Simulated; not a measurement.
Planning a run of the program on CaF2 (Fluorite). The input:

```yaml
crystal:
  lattice:
    - [0.0, 2.731, 2.731]
    - [2.731, 0.0, 2.731]
    - [2.731, 2.731, 0.0]
  atoms:
    - { symbol: Ca, position: [0.0, 0.0, 0.0] }
    - { symbol: F, position: [0.25, 0.25, 0.25] }
    - { symbol: F, position: [0.75, 0.75, 0.75] }
kpoints:
  mp_grid: { grid: [6, 6, 6] }
hamiltonian:
  xc: pbe
scf:
  occupations: { method: fixed }
gw:
  n_empty_bands: 121
  ecut_chi: 120
  qp_bands: [v2, c2]
  qp_kpoints: band_edges
  screening: { model: godby_needs }
```

```sh
dft run input.yaml --threads 3 --pin off --max-ram 92160MiB --backend cuda --events-out ev --progress --plain --runs-dir out --devices 1 --max-vram 13GiB  # rebuilt from the run's record
```

Estimate wall time and host memory on 1 × NVIDIA H100 80GB HBM3 (shared by 6 runs) with 3 threads of AMD EPYC 7R13 (Zen 3), shared host.

It took 16 s; on shared hardware allow 7.8 s to 31 s. Peak host memory was 1.2 GiB. The sizes that set the cost: 821 plane waves a state, 16 irreducible k points, 133 bands summed, 113 plane waves in the screening and 7 SCF cycles.

The screening grows as filled bands × empty bands × pairs of k points, times the square of the screening basis for the matrix.

[Paths, hosts, dates, memory and timing lines, banners, echoed tables and standing remarks are left out of the program output.]

[Logs are printed without paths, hosts, clocks, repeated set-up lines and the standing remarks that a program may print on its own settings, such as how far it seeks lower states.]

[Runs of the session that timed out or met a known fault of the program may be left out.]

[Cells called generated may have been cut or substituted from an entry of the Crystallography Open Database or the Materials Project.]

[Hosts, paths, dates, database ids (printed as entryN), source tags and the programs' standing remarks are cut or masked in the printed files.]
